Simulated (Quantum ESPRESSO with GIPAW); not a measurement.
# 19F and 43Ca NMR of CaF2 (Fluorite), calculated

Wanted: NMR shieldings for each site of CaF2 (Fluorite).

Main program and level: Quantum ESPRESSO with GIPAW 8.0dev (patched build); DFT, PBE, plane-wave PAW (pslibrary 1.0.0 recipes), scalar-relativistic, GIPAW; a patched development version of the program.

**1. Set-up**

Symmetry: Fm-3m, No. 225, cubic system. The conventional cell has a = 5.462 Å, b = 5.462 Å, c = 5.462 Å, α = 90.00°, β = 90.00°, γ = 90.00°. Nearest to Ca lie 8 F at 2.37 Å. F has 4 Ca at 2.37 Å nearest. Farther neighbours and most contacts between anions are not listed.

The cell is an entry of the Crystallography Open Database.

A relaxation of the atoms beforehand (Quantum ESPRESSO with GIPAW) moved none by more than 0.003 Å.

**2. The SCF step**

First the ground state. The response equations take the occupied wavefunctions as exact, so conv_thr is set much tighter than for an energy. No empty states are asked for: the response is solved without them. The mesh has a spacing of 0.40 Å⁻¹ at most. The PAW files were made with ld1.x from the pslibrary 1.0.0 recipes, with GIPAW reconstruction switched on (the recipe of F slightly mended, as the packaged one fails to give a sound file).

scf.in

```
&control
  calculation = 'scf'
  prefix = 'x'
  outdir = './tmp/'
  pseudo_dir = './'
/
&system
  ibrav = 0
  nat = 3
  ntyp = 2
  ecutwfc = 55
  ecutrho = 330
  nbnd = 12
/
&electrons
  conv_thr = 1.0d-10
  mixing_beta = 0.7
  electron_maxstep = 100
/
ATOMIC_SPECIES
  Ca 40.078 Ca.pbe-spn-kjpaw_psl.1.0.0-gipaw.UPF
  F 18.998 F.pbe-n-kjpaw_psl.1.0.0-gipaw.UPF
CELL_PARAMETERS angstrom
  0.00000000 2.73100000 2.73100000
  2.73100000 0.00000000 2.73100000
  2.73100000 2.73100000 0.00000000
ATOMIC_POSITIONS crystal
  Ca 0.00000000 0.00000000 0.00000000
  F 0.75000000 0.75000000 0.75000000
  F 0.25000000 0.25000000 0.25000000
K_POINTS automatic
  5 5 5 0 0 0
```

Started as:

```sh
> mpirun -np 4 pw.x -nk 4 -in scf.in > scf.out
```

The program printed:

```text
using ibrav=0 with symmetry is DISCOURAGED, use correct ibrav instead

     bravais-lattice index     =            0
     lattice parameter (alat)  =       7.2985  a.u.
     unit-cell volume          =     274.9107 (a.u.)^3
     number of atoms/cell      =            3
     number of atomic types    =            2
     number of electrons       =        24.00
     number of Kohn-Sham states=           12
     kinetic-energy cutoff     =      55.0000  Ry
     charge density cutoff     =     330.0000  Ry
     scf convergence threshold =      1.0E-10
     mixing beta               =       0.7000
     number of iterations used =            8  plain     mixing
     Exchange-correlation= SLA-PW-PBX-PBC
                           (   1   4   3   4   0   0   0)
[...]
Ca               10.00    40.07800     Ca( 1.00)
     F                 7.00    18.99800     F ( 1.00)

     48 Sym. Ops., with inversion, found
[...]
number of k points=    10
[...]
Dense  grid:    27725 G-vectors     FFT dimensions: (  45,  45,  45)

     Smooth grid:    15089 G-vectors     FFT dimensions: (  36,  36,  36)

     Check: negative core charge=   -0.000003

     Initial potential from superposition of free atoms

     starting charge      23.9951, renormalised to      24.0000
     Starting wfcs are   16 randomized atomic wfcs

     Self-consistent Calculation

     iteration #  1     ecut=    55.00 Ry     beta= 0.70
     Davidson diagonalization with overlap
     ethr =  1.00E-02,  avg # of iterations =  1.5

     total energy              =    -252.53638656 Ry
     estimated scf accuracy    <       0.42949385 Ry

     iteration #  2     ecut=    55.00 Ry     beta= 0.70
     Davidson diagonalization with overlap
     ethr =  1.79E-03,  avg # of iterations =  5.4

     total energy              =    -252.70761691 Ry
     estimated scf accuracy    <       0.47648417 Ry

     iteration #  3     ecut=    55.00 Ry     beta= 0.70
     Davidson diagonalization with overlap
     ethr =  1.79E-03,  avg # of iterations =  2.2

     total energy              =    -252.76841355 Ry
     estimated scf accuracy    <       0.02286571 Ry

[...]
total energy              =    -252.79947398 Ry
[...]
iteration # 14     ecut=    55.00 Ry     beta= 0.70
     Davidson diagonalization with overlap
     ethr =  2.21E-11,  avg # of iterations =  2.0

     total energy              =    -252.79947398 Ry
     estimated scf accuracy    <          8.8E-10 Ry

     iteration # 15     ecut=    55.00 Ry     beta= 0.70
     Davidson diagonalization with overlap
     ethr =  3.67E-12,  avg # of iterations =  4.0

     End of self-consistent calculation
     [one-electron energies left out]

!    total energy              =    -252.79947398 Ry
     total all-electron energy =     -1760.895930 Ry
     estimated scf accuracy    <          1.7E-11 Ry

     The total energy is the sum of the following terms:
     one-electron contribution =     -65.10343288 Ry
     hartree contribution      =      46.27284342 Ry
     xc contribution           =     -31.57423336 Ry
     ewald contribution        =    -120.05197736 Ry
     one-center paw contrib.   =     -82.34267380 Ry

     convergence has been achieved in  15 iterations
[...]
JOB DONE.
```

Wall time 6.5 s (4 MPI ranks of Arm Neoverse V1, shared host); peak memory 0.4 GiB.

It converged in 15 cycles to an estimated accuracy of 2e-11 Ry, on 10 irreducible k-points.

**3. Magnetic response**

A uniform field breaks periodicity, so gipaw.x applies it as a wave of small q and takes the limit. It solves for the first-order states, builds the induced current and gets the field at each nucleus by Biot–Savart; the PAW spheres add what the smooth waves miss near the nuclei. pawproj makes the reconstruction use the PAW data sets' own projectors.

nmr.in

```
&inputgipaw
  job = 'nmr'
  prefix = 'x'
  tmp_dir = './tmp/'
  restart_mode = 'from_scratch'
  verbosity = 'low'
  q_gipaw = 0.01
  spline_ps = .true.
  conv_threshold = 1.0d-11
  use_nmr_macroscopic_shape = .false.
  pawproj(1) = .true.
  pawproj(2) = .true.
/
```

Started as:

```sh
> mpirun -np 4 gipaw.x -in nmr.in > nmr.out
```

The program printed:

```text
[banner, memory and clock lines left out]
[a note of our patched build left out]

     Parallelizing q-star over 1 images

     IMPORTANT: XC functional enforced from input :
     Exchange-correlation= PBE
                           (   1   4   3   4   0   0   0)
     Any further DFT definition will be discarded
     Please, verify this is what you really want

     Check: negative core charge=   -0.000003
[...]
projs nearly linearly dependent: l=0  n1,n2= 1, 2  s=  0.99170024
[...]
alpha_pv=     71.9602 eV

     spline_ps is .false., expect some extrapolation errors

     q-space interpolation up to    66.00 Rydberg

     GIPAW job: nmr
     NMR macroscopic correction: no
[...]
Computing the magnetic susceptibility     isolve=0    ethr=  0.1000E-10
     Starting from scratch
     k-point #    1 of    10      pool #  1    cpu time:       0.6
[...]
End of magnetic susceptibility calculation

     f-sum rule (1st term):
           -21.8039          0.0000          0.0000
             0.0000        -21.8039          0.0000
             0.0000          0.0000        -21.8039

     f-sum rule (2nd term):
            -1.0132         -0.0000         -0.0000
            -0.0000         -1.0132         -0.0000
            -0.0000         -0.0000         -1.0132

     f-sum rule (should be   -22.8126):
           -22.8171          0.0000          0.0000
             0.0000        -22.8171          0.0000
             0.0000          0.0000        -22.8171

[... susceptibilities left out ...]
     Contributions to the NMR chemical shifts: -------------------------------

     Macroscopic shape contribution in ppm:                    0.00
             0.0000          0.0000          0.0000
             0.0000          0.0000          0.0000
             0.0000          0.0000          0.0000

     Core contribution in ppm:

     Atom  1  Ca  pos: (  0.000000  0.000000  0.000000)  core sigma:        1265.05
     Atom  2  F   pos: (  1.060660  1.060660  1.060660)  core sigma:         306.42
     Atom  3  F   pos: (  0.353553  0.353553  0.353553)  core sigma:         306.42

     Bare contribution in ppm:

     Atom  1  Ca  pos: (  0.000000  0.000000  0.000000)  bare sigma:         108.29
[...]
Atom  2  F   pos: (  1.060660  1.060660  1.060660)  bare sigma:          74.27
[...]
Atom  3  F   pos: (  0.353553  0.353553  0.353553)  bare sigma:          74.27
[...]
Diamagnetic contribution in ppm:

     Atom  1  Ca  pos: (  0.000000  0.000000  0.000000)  dia sigma:          -4.21
[...]
Atom  2  F   pos: (  1.060660  1.060660  1.060660)  dia sigma:          43.21
[...]
Atom  3  F   pos: (  0.353553  0.353553  0.353553)  dia sigma:          43.21
[...]
Paramagnetic contribution in ppm:

     Atom  1  Ca  pos: (  0.000000  0.000000  0.000000)  para sigma:        -494.17
[...]
Atom  2  F   pos: (  1.060660  1.060660  1.060660)  para sigma:          98.85
[...]
Atom  3  F   pos: (  0.353553  0.353553  0.353553)  para sigma:          98.85
[...]
Paramagnetic US occ-occ contribution in ppm:

     Atom  1  Ca  pos: (  0.000000  0.000000  0.000000)  para_oo sigma:          -2.82
[...]
Atom  2  F   pos: (  1.060660  1.060660  1.060660)  para_oo sigma:           0.90
[...]
Atom  3  F   pos: (  0.353553  0.353553  0.353553)  para_oo sigma:           0.90
[...]
Paramagnetic US L_R Q_R contribution in ppm:

     Atom  1  Ca  pos: (  0.000000  0.000000  0.000000)  para_lq sigma:         264.93
[...]
Atom  2  F   pos: (  1.060660  1.060660  1.060660)  para_lq sigma:        -311.40
[...]
Atom  3  F   pos: (  0.353553  0.353553  0.353553)  para_lq sigma:        -311.40
[...]
Total NMR chemical shifts in ppm: ---------------------------------------
     (adopting the Simpson convention for anisotropy and asymmetry)-----------

     Atom  1  Ca  pos: (  0.000000  0.000000  0.000000)  Total sigma:        1137.08
          1137.0772          0.0000          0.0000
             0.0000       1137.0772          0.0000
             0.0000          0.0000       1137.0772

     Ca      1    anisotropy:      0.00    eta:    0.0000
[...]
Atom  2  F   pos: (  1.060660  1.060660  1.060660)  Total sigma:         212.25
           212.2510          0.0000         -0.0000
             0.0000        212.2510         -0.0000
            -0.0000         -0.0000        212.2510

     F       2    anisotropy:      0.00    eta:    0.0000
[...]
Atom  3  F   pos: (  0.353553  0.353553  0.353553)  Total sigma:         212.25
[... its tensor is left out ...]
```

Wall time 34 s (4 MPI ranks); peak memory 0.27 GiB; 2.2 min of CPU time.

The f-sum rule is met to 0.0045 of 22.8 (0.02 %). Converged shieldings require that this miss be small, but a small miss does not prove them.

From the symmetric part of each tensor, with principal values σ11 ≤ σ22 ≤ σ33: σ_iso is their mean, the span is σ33 − σ11 and the skew 3(σ_iso − σ22)/span. (gipaw.x prints an anisotropy in another convention.)

| site | atom no. | atoms in cell | σ_iso (ppm) | span (ppm) | skew |
| --- | --- | --- | --- | --- | --- |
| Ca | 1 | 1 | 1137 | 0 | - |
| F | 2 | 2 | 212.3 | 0.0 | - |

The macroscopic shape term is switched off. For a spherical sample the valence susceptibility of this run would add about 8 ppm to every site, a rough estimate, since the susceptibility converges slowly and lacks part of the PAW terms. Differences within the crystal don't depend on it, but shieldings of different compounds can't be compared to better than a few ppm without it.

Ca and F sit on cubic site symmetry, where the tensor must be isotropic.

How the isotropic values are made up (ppm). The core part is that of the free atom's core; bare is the current of the smooth valence states; the last two are what the PAW spheres add to the diamagnetic and the paramagnetic current:

| site | core | bare | reconstruction, dia | reconstruction, para |
| --- | --- | --- | --- | --- |
| Ca | 1265.0 | 108.3 | -4.2 | -232.1 |
| F | 306.4 | 74.3 | 43.2 | -211.6 |

**4. From shieldings to shifts**

Covalently bonded atoms count as neighbours within 1.18 times the sum of their radii. Otherwise a cation's neighbours lie within 1.2 times its shortest bond (1.3 for large cations, each anion's radius taken off where they differ), and an anion's are the cations that count it.

| site | atom no. | atoms in cell | surroundings | bonds (Å) | σ_iso (ppm) |
| --- | --- | --- | --- | --- | --- |
| Ca | 1 | 1 | CaF8 | 2.365 | 1137 |
| F | 2 | 2 | bound to Ca4 | 2.365 | 212.3 |

**5. Other settings and structures**

Each row names what was changed: another mesh tests the sampling of the zone; another functional shows how far the paramagnetic term hangs on the exchange-correlation form; another cutoff tests the basis.

Changes of σ_iso (ppm) against the run above (PBE, cutoffs 55 and 330 Ry, mesh 5×5×5, 2.7 min). Times are CPU times of pw.x and gipaw.x together, on 4 MPI ranks of Arm Neoverse V1, shared host; on a shared host they are rough. A run is marked as doubtful where the f-sum miss passes 0.015 electrons, or that much for each three atoms in larger cells (with Tl, Pb, Hg, Bi or Sn a third of that, or a mesh spacing over 0.26 Å⁻¹), or where the susceptibility is unphysically large.

```
                           run  CPU time  f-sum miss     Ca      F
                    mesh 7×7×7     5 min      0.0044   +0.0   +0.1
                           LDA   2.5 min      0.0043  -27.0  -23.1
cutoffs 40 and 320 Ry (marked)   1.8 min       0.030  -12.2   +0.6
mesh 3×3×3 (coarse on purpose)      72 s       0.013   -1.1   -8.0
                      Wu-Cohen   2.8 min      0.0043   -9.3   -6.6
```

The largest move is -27.0 ppm, on Ca, from LDA.

**6. Results**

```yaml
19f_shielding_without_shape_term: 212.3 ppm
43ca_shielding_without_shape_term: 1137 ppm
```

19F has one site (bound to Ca4), with isotropic shielding 212.3 ppm (shape term left out). A shift needs a reference, δ = σ_ref − σ, fixed on measured compounds; for 19F of this kind at this level too few were at hand, or they scattered too widely about a line, so none is given. Going to mesh 7×7×7 changes no isotropic shielding by more than 0.063 ppm, so the main run is converged in that respect. A higher cutoff was not carried through on these files. The cheaper run with mesh 3×3×3 takes about 45 % of the time and is off by 8.0 ppm on F. The largest change with the functional is 27.0 ppm in absolute shielding; part of that drops out once each functional has its own reference line. Semilocal functionals place the empty 3d states of Ca too low, which is known to deshield neighbouring F too much. This build of gipaw.x prints that it is not audited and that its numbers are no references by themselves. It also reports spline_ps as false although the input sets it; why was not traced.

[Banner, clock, file and message-heading lines were taken out of the pw.x and gipaw.x logs.]

[Logs are printed without paths, hosts, clocks, repeated set-up lines and the standing remarks that a program may print on its own settings, such as how far it seeks lower states.]

[Hosts, paths, dates, database ids (printed as entryN), source tags and the programs' standing remarks are cut or masked in the printed files.]

[Where no reference line passes its bar on scatter, no shift is given, so a measured shift of this compound may stand uncompared.]
